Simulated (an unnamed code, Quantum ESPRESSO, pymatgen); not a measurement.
# SiO2 (Stishovite): a ladder of relaxations against experiment, part 2 of 2

A determination of SiO2 (Stishovite) (doi:10.1007/BF00308155, 1986; from the Crystallography Open Database) has the symmetry P4_2/mnm by its coordinates and, in the standard setting, a = 4.1811 Å, c = 2.6665 Å, at 300.15 K. Of 5 other database entries left by a screen for date, conditions and known doubts (one for each paper, copies merged, outliers from papers on other subjects dropped), 5 agree within 0.3 % on the edges; their volumes differ by -0.2 to 0.0 %. The database also has entries of this formula in P3_221, C2/c and P4_12_12, which weren't examined. The calculations give a static lattice, without the thermal and zero-point expansion that the measured cell holds, so a cell somewhat smaller than measured can be the better one. How near does each level of theory come, and at what cost?

Plane-wave DFT relaxations.

So far, conv a (Å): step 2 (PBE, the base run) 4.24; step 3 (LDA) 4.15; step 4 (PBEsol) 4.19; step 5 (RPBE) 4.27.

### 7. PBE (QE, GBRV)

Level of this step: DFT, PBE, plane waves, GBRV 1.5 ultrasoft potentials, scalar-relativistic, no spin, cell and ions relaxed at zero pressure, no thermal or zero-point expansion (Quantum ESPRESSO).

PBE is run once more in Quantum ESPRESSO, as an independent check.

Input file pw.in:

```
&control
  calculation = 'vc-relax'
  pseudo_dir = './'
  outdir = './tmp'
  disk_io = 'none'
  tstress = .true.
  tprnfor = .true.
  forc_conv_thr = 3.89e-04
  etot_conv_thr = 1.0e-4
  nstep = 60
/
&system
  ibrav = 0
  nat = 6
  ntyp = 2
  ecutwfc = 40
  ecutrho = 240
  occupations = 'smearing'
  smearing = 'fd'
  degauss = 0.00367
/
&electrons
  conv_thr = 3.0e-08
  mixing_beta = 0.4
  electron_maxstep = 120
/
&ions
/
&cell
  press_conv_thr = 0.15
/
ATOMIC_SPECIES
  Si 28.085 si_pbe_v1.uspp.F.UPF
  O 15.999 o_pbe_v1.2.uspp.F.UPF
CELL_PARAMETERS angstrom
  4.18110000 0.00000000 0.00000000
  0.00000000 4.18110000 0.00000000
  0.00000000 0.00000000 2.66650000
ATOMIC_POSITIONS crystal
  Si 0.00000000 0.00000000 0.00000000
  Si 0.50000000 0.50000000 0.50000000
  O 0.30580000 0.30580000 0.00000000
  O 0.19420000 0.80580000 0.50000000
  O 0.69420000 0.69420000 0.00000000
  O 0.80580000 0.19420000 0.50000000
K_POINTS automatic
  7 7 10 0 0 0
```

Started as:

```console
$ OMP_NUM_THREADS=1 mpirun -n 4 pw.x -nk 4 -in pw.in > pw.x.log
```

Numbers of over 12 decimals in the logs are rounded to 6 here.

What it wrote:

```text
Program PWSCF v.7.5 starts

     This program is part of the open-source Quantum ESPRESSO suite
     for quantum simulation of materials; please cite
         "P. Giannozzi et al., J. Phys.:Condens. Matter 21 395502 (2009);
         "P. Giannozzi et al., J. Phys.:Condens. Matter 29 465901 (2017);
         "P. Giannozzi et al., J. Chem. Phys. 152 154105 (2020);
          URL
     in publications or presentations arising from this work. More details at

[...]
0.00000000   0.00000693   0.00000000            0.00        1.02        0.00
   0.00000000   0.00000000   0.00000501            0.00        0.00        0.74

     Message from routine punch:
     Nothing written, as per user request (disk_io='none')

     [... timings left out ...]
=------------------------------------------------------------------------------=
   JOB DONE.
=------------------------------------------------------------------------------=
[key lines of the parts left out:]
!    total energy              =    -148.95485275 Ry
the Fermi energy is    13.9350 ev
convergence has been achieved in  10 iterations
```

Conventional cell: a = 4.2374 Å (+1.35 %), c = 2.6909 Å (+0.91 %); volume 8.052 Å³ an atom.

PBE (QE, GBRV): volume error +3.6 %, against +3.5 % for PBE; the edges move by 0.04 % at most.

### 8. PBE-D3(BJ)

A dispersion term is added to PBE, to see how much it pulls the cell in.

Input file input.yaml:

```yaml
crystal:
  lattice:
    - [4.1811, 0.0, 0.0]
    - [0.0, 4.1811, 0.0]
    - [0.0, 0.0, 2.6665]
  atoms:
    - { symbol: Si, position: [0.0, 0.0, 0.0] }
    - { symbol: Si, position: [0.5, 0.5, 0.5] }
    - { symbol: O, position: [0.3058, 0.3058, 0.0] }
    - { symbol: O, position: [0.1942, 0.8058, 0.5] }
    - { symbol: O, position: [0.6942, 0.6942, 0.0] }
    - { symbol: O, position: [0.8058, 0.1942, 0.5] }
kpoints:
  mp_grid: { grid: [7, 7, 10] }
scf:
  occupations: { method: fermi_dirac, width: 0.05 }
hamiltonian:
  xc: pbe
  pseudopotentials: { kind: paw, paw: { folder: soft_1 } }
  dispersion: d3bj
relax:
  f_tol: 0.01
  max_steps: 60
  cell: { stress_tol: 0.02 }
output:
  forces: true
  stress: true
```

Started as:

```console
$ dft run input.yaml --threads 4 --pin off --max-ram 10240MiB --backend cpu --events-out ev --progress --plain --runs-dir out
```

What it wrote:

```text
[...]
Crystal: 6 atoms, lattice volume = 46.615 Å³
Basis set: ecut = 420 eV, 913 PW (Γ), exchange–correlation on 60×60×36 points (8 copies of the dense FFT grid, shifted against one another)
Bands: 22, of which v1, the nominal top of the filled ones, is band 16 counted from 1 (15 counted from 0)
Symmetry: 16 space group operations
[...]
k-points: 60 of 490
[...]
cell:  # Å, volume = 47.4001 Å³
    - [4.204146, 0, 0.0]
    - [0, 4.204146, 0.0]
    - [0.0, 0.0, 2.681782]
  atoms:
    - { symbol: Si, position: [0, 0, 0.0] }
    - { symbol: Si, position: [0.5, 0.5, 0.5] }
    - { symbol: O, position: [0.306135, 0.306135, 0.0] }
    - { symbol: O, position: [0.193865, 0.806135, 0.5] }
    - { symbol: O, position: [0.693865, 0.693865, 0.0] }
    - { symbol: O, position: [0.806135, 0.193865, 0.5] }
[key lines of the parts left out:]
SCF converged after 5 iterations
Free energy (F): -3548.447773 eV
Fermi energy:    12.928046 eV
P = ⅓ Tr σ = 0.0004 GPa (0.004 kbar)
```

Wall time 5 s (4 threads); peak memory 0.35 GiB.

Conventional cell: a = 4.2042 Å (+0.55 %), c = 2.6818 Å (+0.57 %); volume 7.900 Å³ an atom.

PBE-D3(BJ): volume error +1.7 %, against +3.5 % for PBE; the edges move by 0.74 % at most.

### 9. PBE-D4

A dispersion term is added to PBE, to see how much it pulls the cell in. D4 scales its coefficients with the atomic charges, which D3 doesn't.

Changes to input.yaml since step 8:

```diff
@@ -19,3 +19,3 @@
   pseudopotentials: { kind: paw, paw: { folder: soft_1 } }
-  dispersion: d3bj
+  dispersion: d4
 relax:
```

What it wrote:

```text
[...]
Crystal: 6 atoms, lattice volume = 46.615 Å³
Basis set: ecut = 420 eV, 913 PW (Γ), exchange–correlation on 60×60×36 points (8 copies of the dense FFT grid, shifted against one another)
Bands: 22, of which v1, the nominal top of the filled ones, is band 16 counted from 1 (15 counted from 0)
Symmetry: 16 space group operations
[...]
k-points: 60 of 490
[...]
cell:  # Å, volume = 47.3870 Å³
    - [4.203565, 0, 0.0]
    - [0, 4.203565, 0.0]
    - [0.0, 0.0, 2.681783]
  atoms:
    - { symbol: Si, position: [0, 0, 0.0] }
    - { symbol: Si, position: [0.5, 0.5, 0.5] }
    - { symbol: O, position: [0.306144, 0.306144, 0.0] }
    - { symbol: O, position: [0.193856, 0.806144, 0.5] }
    - { symbol: O, position: [0.693856, 0.693856, 0.0] }
    - { symbol: O, position: [0.806144, 0.193856, 0.5] }
[key lines of the parts left out:]
SCF converged after 6 iterations
Free energy (F): -3548.634249 eV
Fermi energy:    12.934841 eV
P = ⅓ Tr σ = 0.0046 GPa (0.046 kbar)
```

Run time: 7.9 s. Hardware: 4 threads; peak memory 0.35 GiB.

Conventional cell: a = 4.2036 Å (+0.54 %), c = 2.6818 Å (+0.57 %); volume 7.898 Å³ an atom.

PBE-D4: volume error +1.7 %, against +3.5 % for PBE; the edges move by 0.76 % at most.

### 10. Side by side

```tsv
run	Δa (%)	Δc (%)	c/a	ΔV (%)	largest atom shift from the start (Å)	wall time
PBE	+1.31	+0.88	0.6351	+3.5	0.007	6.4 s
LDA	-0.63	-0.19	0.6405	-1.4	0.001	4.9 s
PBEsol	+0.32	+0.44	0.6385	+1.1	0.002	4.4 s
RPBE	+2.21	+1.22	0.6316	+5.7	0.012	6.3 s
PBE (QE, GBRV)	+1.35	+0.91	0.6350	+3.6	0.007	-
PBE-D3(BJ)	+0.55	+0.57	0.6379	+1.7	0.002	5 s
PBE-D4	+0.54	+0.57	0.6380	+1.7	0.002	7.9 s
```

The measured c/a is 0.6378. Shifts are changes of fractional coordinates times the final cell. The unnamed code times are on 4 threads of Arm Neoverse V2, shared host.

### 11. Outcome

- measured volume: 7.769 Å³ an atom
- range over the levels shown, base settings: -1.4 to +5.7 %
- a, PBEsol: 4.1946 Å (measured 4.1811 Å)
- c, PBEsol: 2.6782 Å (measured 2.6665 Å)

Among the levels shown here at base settings, second runs of a level in another program or with other potentials apart, nearest the measured volume is PBEsol (+1.1 %) and furthest RPBE (+5.7 %). Thermal and zero-point motion add to the measured volume, from a few tenths of a percent in stiff or open networks to a few percent in soft salts, soft metals and crystals of the lightest elements, and a static lattice lacks it, so the fair target lies somewhat below the measured value, by an amount that wasn't calculated. The other entries differ from the reference by up to 0.2 % in volume. The order among levels that lie close together is therefore not settled, and convergence was looked at for the base level at most. LDA and PBE bracket the measured volume, as they mostly do. Dispersion changes the volume by -1.8 points in PBE-D3(BJ) and -1.9 points in PBE-D4. PBE (QE, GBRV) lands +0.1 points from the PBE run in the unnamed code; its own cutoff and mesh weren't tested. Among the unnamed-code levels shown, wall times run from 4.4 s (PBEsol) to 7.9 s (PBE-D4); they depend on the number of relaxation steps and on a shared host as well as on the functional. The series held 16 more runs that this account leaves out, of which 6 used unsound settings on purpose. Further levels at base settings are among them, so «nearest», «furthest» and the ranges hold for the levels shown alone.

[Logs are printed without paths, hosts, clocks, repeated set-up lines and the standing remarks that a program may print on its own settings, such as how far it seeks lower states.]

[Hosts, paths, dates, database ids (printed as entryN), source tags and the programs' standing remarks are cut or masked in the printed files.]

[Quantum ESPRESSO's closing line is left out.]
